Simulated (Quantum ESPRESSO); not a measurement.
# AgBr: band edges, effective masses and transport

Aim: where do the bands of AgBr have their extrema, how heavy are electrons and holes, and what Seebeck coefficient follows?

Program: Quantum ESPRESSO 7.5. Level of theory: DFT LDA, scalar-relativistic, plane waves, PseudoDojo norm-conserving pseudopotentials. Results are calculated unless marked as measured.

The database entry behind the starting cell differs from later determinations by our own check (about 0.6 % short of the room-temperature cell), so it need not match the best structure at ambient conditions.

## (1) Starting point

It takes space group Fm-3m (No. 225, cubic). The conventional cell has a = 5.740 Å, b = 5.740 Å, c = 5.740 Å, α = 90.00°, β = 90.00°, γ = 90.00°. Ag has 6 Br at 2.87 Å nearest. Nearest to Br lie 6 Ag at 2.87 Å. Farther neighbours and most contacts between anions are not listed.

## (2) A first look on a coarse mesh

A coarse mesh with broad smearing shows cheaply whether there is a gap and how far the cell is from rest. The later settings follow from it.

File probe.in:

```
&CONTROL
  calculation = 'scf'
  prefix      = 'x'
  outdir      = './tmp'
  pseudo_dir  = './pseudo'
  tprnfor     = .true.
  tstress     = .true.
  verbosity   = 'high'
/
&SYSTEM
  ibrav       = 0
  nat         = 2
  ntyp        = 2
  ecutwfc     = 86.0
  occupations = 'smearing'
  smearing    = 'gaussian'
  degauss     = 0.01
/
&ELECTRONS
  conv_thr         = 1.0d-07
  mixing_beta      = 0.7
  electron_maxstep = 100
/
ATOMIC_SPECIES
 Ag    107.8682  Ag.upf
 Br     79.9040  Br.upf
CELL_PARAMETERS angstrom
     0.000000000    2.870150000    2.870150000
     2.870150000    0.000000000    2.870150000
     2.870150000    2.870150000    0.000000000
ATOMIC_POSITIONS crystal
 Ag     0.000000000   0.000000000   0.000000000
 Br     0.500000000   0.500000000   0.500000000
K_POINTS automatic
 6 6 6 0 0 0
```

Run with:

```sh
$ OMP_NUM_THREADS=1 mpirun -n 4 pw.x -nk 4 -in probe.in > probe.out
```

The program printed:

```text
Program PWSCF v.7.5

     This program is part of the open-source Quantum ESPRESSO suite
     for quantum simulation of materials; please cite
         "P. Giannozzi et al., J. Phys.:Condens. Matter 21 395502 (2009);
         "P. Giannozzi et al., J. Phys.:Condens. Matter 29 465901 (2017);
         "P. Giannozzi et al., J. Chem. Phys. 152 154105 (2020);
     in publications or presentations arising from this work. More details at

     Message from routine setup:
     using ibrav=0 with symmetry is DISCOURAGED, use correct ibrav instead

     G-vector sticks info
     --------------------
     sticks:   dense  smooth     PW     G-vecs:    dense   smooth      PW
     Sum        1393    1393    409                34333    34333    5329

     Using Slab Decomposition

     bravais-lattice index     =            0
     lattice parameter (alat)  =       7.6704  a.u.
     unit-cell volume          =     319.1100 (a.u.)^3
     number of atoms/cell      =            2
     number of atomic types    =            2
     number of electrons       =        26.00
     number of Kohn-Sham states=           17
     kinetic-energy cutoff     =      86.0000  Ry
     charge density cutoff     =     344.0000  Ry
     scf convergence threshold =      1.0E-07
     mixing beta               =       0.7000
     number of iterations used =            8  plain     mixing
     Exchange-correlation= SLA  PW   NOGX NOGC
                           (   1   4   0   0   0   0   0)

     celldm(1)=   7.670408  celldm(2)=   0.000000  celldm(3)=   0.000000
     celldm(4)=   0.000000  celldm(5)=   0.000000  celldm(6)=   0.000000

     crystal axes: (cart. coord. in units of alat)
               a(1) = (   0.000000   0.707107   0.707107 )
               a(2) = (   0.707107   0.000000   0.707107 )
               a(3) = (   0.707107   0.707107   0.000000 )

     reciprocal axes: (cart. coord. in units 2 pi/alat)
               b(1) = ( -0.707107  0.707107  0.707107 )
               b(2) = (  0.707107 -0.707107  0.707107 )
               b(3) = (  0.707107  0.707107 -0.707107 )

     PseudoPot. # 1 for Ag read from file:
     ./pseudo/Ag.upf
     Pseudo is Norm-conserving + core correction, Zval = 19.0
     Using radial grid of 1484 points,  6 beta functions with:
                l(1) =   0
                l(2) =   0
                l(3) =   1
                l(4) =   1
                l(5) =   2
                l(6) =   2

     PseudoPot. # 2 for Br read from file:
     ./pseudo/Br.upf
     Pseudo is Norm-conserving + core correction, Zval =  7.0
     Using radial grid of 1084 points,  6 beta functions with:
                l(1) =   0
                l(2) =   0
                l(3) =   1
                l(4) =   1
                l(5) =   2
                l(6) =   2

     atomic species   valence    mass     pseudopotential
     Ag               19.00   107.86820     Ag( 1.00)
     Br                7.00    79.90400     Br( 1.00)

     48 Sym. Ops., with inversion, found

                                    s                        frac. trans.

      isym =  1     identity

 cryst.   s( 1) = (     1          0          0      )
                  (     0          1          0      )
                  (     0          0          1      )

 cart.    s( 1) = (  1.0000000 -0.0000000  0.0000000 )
                  ( -0.0000000  1.0000000  0.0000000 )
                  ( -0.0000000  0.0000000  1.0000000 )

      isym =  2     180 deg rotation - cart. axis [0,0,1]

 cryst.   s( 2) = (     0          1         -1      )
                  (     1          0         -1      )
                  (     0          0         -1      )

 cart.    s( 2) = ( -1.0000000  0.0000000  0.0000000 )
                  (  0.0000000 -1.0000000  0.0000000 )
                  (  0.0000000 -0.0000000  1.0000000 )

      isym =  3     180 deg rotation - cart. axis [0,1,0]

 cryst.   s( 3) = (     0         -1          1      )
                  (     0         -1          0      )
                  (     1         -1          0      )

 cart.    s( 3) = ( -1.0000000 -0.0000000 -0.0000000 )
                  (  0.0000000  1.0000000 -0.0000000 )
                  (  0.0000000  0.0000000 -1.0000000 )

      isym =  4     180 deg rotation - cart. axis [1,0,0]

 cryst.   s( 4) = (    -1          0          0      )
                  (    -1          0          1      )
                  (    -1          1          0      )

 cart.    s( 4) = (  1.0000000  0.0000000 -0.0000000 )
                  ( -0.0000000 -1.0000000 -0.0000000 )
                  ( -0.0000000 -0.0000000 -1.0000000 )

      isym =  5     180 deg rotation - cart. axis [1,1,0]

 cryst.   s( 5) = (    -1          0          1      )
[...]
cart.    s( 5) = ( -0.0000000  1.0000000 -0.0000000 )
[...]
isym =  6     180 deg rotation - cart. axis [1,-1,0]

 cryst.   s( 6) = (     0         -1          0      )
[...]
cart.    s( 6) = (  0.0000000 -1.0000000 -0.0000000 )
[...]
isym =  7      90 deg rotation - cart. axis [0,0,-1]

 cryst.   s( 7) = (     0          1          0      )
[...]
cart.    s( 7) = (  0.0000000  1.0000000  0.0000000 )
[...]
isym =  8      90 deg rotation - cart. axis [0,0,1]

 cryst.   s( 8) = (     1          0         -1      )
[...]
cart.    s( 8) = ( -0.0000000 -1.0000000  0.0000000 )
[...]
isym =  9     180 deg rotation - cart. axis [1,0,1]

 cryst.   s( 9) = (    -1          1          0      )
[...]
cart.    s( 9) = (  0.0000000  0.0000000  1.0000000 )
[...]
isym = 10     180 deg rotation - cart. axis [-1,0,1]

 cryst.   s(10) = (     0          0         -1      )
[...]
cart.    s(10) = ( -0.0000000  0.0000000 -1.0000000 )
[...]
isym = 11      90 deg rotation - cart. axis [0,1,0]

 cryst.   s(11) = (     0          0          1      )
[...]
cart.    s(11) = ( -0.0000000 -0.0000000  1.0000000 )
[...]
isym = 12      90 deg rotation - cart. axis [0,-1,0]

 cryst.   s(12) = (     1         -1          0      )
[...]
cart.    s(12) = (  0.0000000 -0.0000000 -1.0000000 )
[...]
isym = 13     180 deg rotation - cart. axis [0,1,1]

 cryst.   s(13) = (     1          0          0      )
[...]
cart.    s(13) = ( -1.0000000  0.0000000 -0.0000000 )
[...]
1.0000   1.0000   1.0000   1.0000   1.0000   0.0000   0.0000   0.0000
     0.0000

          k = 0.2357 0.2357-0.2357 (  4299 PWs)   bands (ev):

   -82.0886 -45.6805 -45.6794 -45.6794  -6.8901   3.0902   3.9090   3.9090
     5.2966   5.2966   5.6214   7.5418   7.5418  11.1830  14.3711  15.2086
    15.2086

     occupation numbers
     1.0000   1.0000   1.0000   1.0000   1.0000   1.0000   1.0000   1.0000
     1.0000   1.0000   1.0000   1.0000   1.0000   0.0000   0.0000   0.0000
     0.0000

          k =-0.3536-0.3536 0.3536 (  4314 PWs)   bands (ev):

   -82.0886 -45.6809 -45.6794 -45.6794  -6.7678   2.5594   3.6978   3.6978
     5.3788   5.3788   5.7209   7.9187   7.9187  11.4169  14.2888  14.5082
    14.5082

     occupation numbers
     1.0000   1.0000   1.0000   1.0000   1.0000   1.0000   1.0000   1.0000
     1.0000   1.0000   1.0000   0.9927   0.9927   0.0000   0.0000   0.0000
     0.0000

          k = 0.2357 0.0000-0.0000 (  4300 PWs)   bands (ev):

[...]
17.1661

     occupation numbers
[...]
0.0000

          k = 0.3536 0.1179-0.1179 (  4296 PWs)   bands (ev):

[...]
16.4822

     occupation numbers
[...]
0.0000

          k =-0.2357-0.4714 0.4714 (  4304 PWs)   bands (ev):

[...]
15.6334

     occupation numbers
[...]
0.0000

          k =-0.1179-0.3536 0.3536 (  4299 PWs)   bands (ev):

[...]
15.3428

     occupation numbers
[...]
0.0000

          k = 0.0000-0.2357 0.2357 (  4313 PWs)   bands (ev):

[...]
occupation numbers
[...]
k = 0.4714 0.0000-0.0000 (  4304 PWs)   bands (ev):

[...]
occupation numbers
[...]
k =-0.1179-0.5893 0.5893 (  4291 PWs)   bands (ev):

[...]
occupation numbers
[...]
k =-0.0000-0.4714 0.4714 (  4277 PWs)   bands (ev):

[...]
occupation numbers
[...]
k =-0.7071 0.0000 0.0000 (  4264 PWs)   bands (ev):

[...]
18.7149

     occupation numbers
[...]
0.0000

          k =-0.2357-0.4714 0.7071 (  4294 PWs)   bands (ev):

[...]
16.3927

     occupation numbers
[...]
0.0000

          k =-0.1179-0.3536 0.5893 (  4306 PWs)   bands (ev):

   -82.0886 -45.6805 -45.6801 -45.6797  -6.7220   3.2788   3.8406   3.8797
     5.3303   5.3986   5.6461   6.1933   6.8659  11.8132  13.6745  15.5809
    15.9163

     occupation numbers
     1.0000   1.0000   1.0000   1.0000   1.0000   1.0000   1.0000   1.0000
     1.0000   1.0000   1.0000   1.0000   1.0000   0.0000   0.0000   0.0000
     0.0000

          k =-0.7071 0.2357 0.0000 (  4292 PWs)   bands (ev):

   -82.0886 -45.6806 -45.6801 -45.6799  -6.7148   3.7221   3.8621   4.1853
     5.4844   5.4863   5.5007   5.5702   6.2236  10.7239  15.0428  15.9014
    16.0019

     occupation numbers
     1.0000   1.0000   1.0000   1.0000   1.0000   1.0000   1.0000   1.0000
     1.0000   1.0000   1.0000   1.0000   1.0000   0.0000   0.0000   0.0000
     0.0000

     the Fermi energy is     8.1534 ev

!    total energy              =    -341.56979072 Ry
     estimated scf accuracy    <       0.00000005 Ry
     smearing contrib. (-TS)   =      -0.00002287 Ry
     internal energy E=F+TS    =    -341.56976785 Ry

     The total energy is F=E-TS. E is the sum of the following terms:
     one-electron contribution =    -189.23049345 Ry
     hartree contribution      =     104.06447612 Ry
     xc contribution           =     -56.39052887 Ry
     ewald contribution        =    -200.01322165 Ry

     convergence has been achieved in   6 iterations

     Forces acting on atoms (cartesian axes, Ry/au):

     atom    1 type  1   force =     0.00000000    0.00000000    0.00000000
     atom    2 type  2   force =    -0.00000000   -0.00000000    0.00000000
     The non-local contrib.  to forces
     atom    1 type  1   force =     0.00000000   -0.00000000    0.00000000
     atom    2 type  2   force =    -0.00000000   -0.00000000    0.00000000
     The ionic contribution  to forces
     atom    1 type  1   force =     0.00000000    0.00000000    0.00000000
     atom    2 type  2   force =     0.00000000   -0.00000000    0.00000000
     The local contribution  to forces
     atom    1 type  1   force =     0.00000000    0.00000000    0.00000000
     atom    2 type  2   force =    -0.00000000   -0.00000000   -0.00000000
     The core correction contribution to forces
     atom    1 type  1   force =     0.00000000   -0.00000000   -0.00000000
     atom    2 type  2   force =    -0.00000000   -0.00000000   -0.00000000
     The Hubbard contrib.    to forces
     atom    1 type  1   force =     0.00000000    0.00000000    0.00000000
     atom    2 type  2   force =     0.00000000    0.00000000    0.00000000
     The SCF correction term to forces
     atom    1 type  1   force =     0.00000000   -0.00000000   -0.00000000
     atom    2 type  2   force =     0.00000000   -0.00000000    0.00000000

     Total force =     0.000000     Total SCF correction =     0.000000

     Computing stress (Cartesian axis) and pressure

          total   stress  (Ry/bohr**3)                   (kbar)     P=      -41.63
  -0.00028298   0.00000000  -0.00000000          -41.63        0.00       -0.00
   0.00000000  -0.00028298  -0.00000000            0.00      -41.63       -0.00
  -0.00000000  -0.00000000  -0.00028298           -0.00       -0.00      -41.63

     kinetic stress (kbar)  35366.67      0.00      0.00
                                0.00  35366.67      0.00
                                0.00      0.00  35366.67

     local   stress (kbar) -17446.95     -0.00     -0.00
                               -0.00 -17446.95      0.00
                               -0.00      0.00 -17446.95

     nonloc. stress (kbar)   3266.61     -0.00      0.00
                               -0.00   3266.61      0.00
                                0.00      0.00   3266.61

     hartree stress (kbar)  15990.74      0.00      0.00
                                0.00  15990.74     -0.00
                                0.00     -0.00  15990.74

     exc-cor stress (kbar)   4761.65      0.00      0.00
                                0.00   4761.65      0.00
                                0.00      0.00   4761.65

     corecor stress (kbar) -11245.95     -0.00      0.00
                               -0.00 -11245.95      0.00
                                0.00      0.00 -11245.95

     ewald   stress (kbar) -30734.40      0.00      0.00
                                0.00 -30734.40      0.00
                                0.00      0.00 -30734.40

     hubbard stress (kbar)      0.00      0.00      0.00
                                0.00      0.00      0.00
                                0.00      0.00      0.00

     DFT-D   stress (kbar)      0.00      0.00      0.00
[...]
XDM     stress (kbar)      0.00      0.00      0.00
[...]
dft-nl  stress (kbar)      0.00      0.00      0.00
                                0.00      0.00      0.00
                                0.00      0.00      0.00

     TS-vdW  stress (kbar)      0.00      0.00      0.00
                                0.00      0.00      0.00
                                0.00      0.00      0.00

     MDB     stress (kbar)      0.00      0.00      0.00
                                0.00      0.00      0.00
                                0.00      0.00      0.00

     3D-RISM stress (kbar)      0.00      0.00      0.00
                                0.00      0.00      0.00
                                0.00      0.00      0.00

     Writing all to output data dir ./tmp/x.save/ :
     XML data file, charge density, pseudopotentials, collected wavefunctions

   JOB DONE.
```

Elapsed: 4.7 s, on 4 MPI ranks of Arm Neoverse V1, shared host; peak memory 0.08 GiB; 18 s of CPU time.

Numbers from this step:

```
free energy                  : -4647.2938 eV
energy per atom              : -2323.6468 eV
volume per atom              : 23.64 Å³
pressure                     : -4.163 GPa
gap on the ground-state mesh : 0.3749 eV
```

The cell starts stretched (-4.2 GPa), and the mesh shows a gap of 0.37 eV.

[end of part 1 of 5]

[Launcher and loader lines and one remark on files are left out of these logs.]

[Logs are printed without paths, hosts, clocks, repeated set-up lines and the standing remarks that a program may print on its own settings, such as how far it seeks lower states.]

[Hosts, paths, dates, database ids (printed as entryN), source tags and the programs' standing remarks are cut or masked in the printed files.]
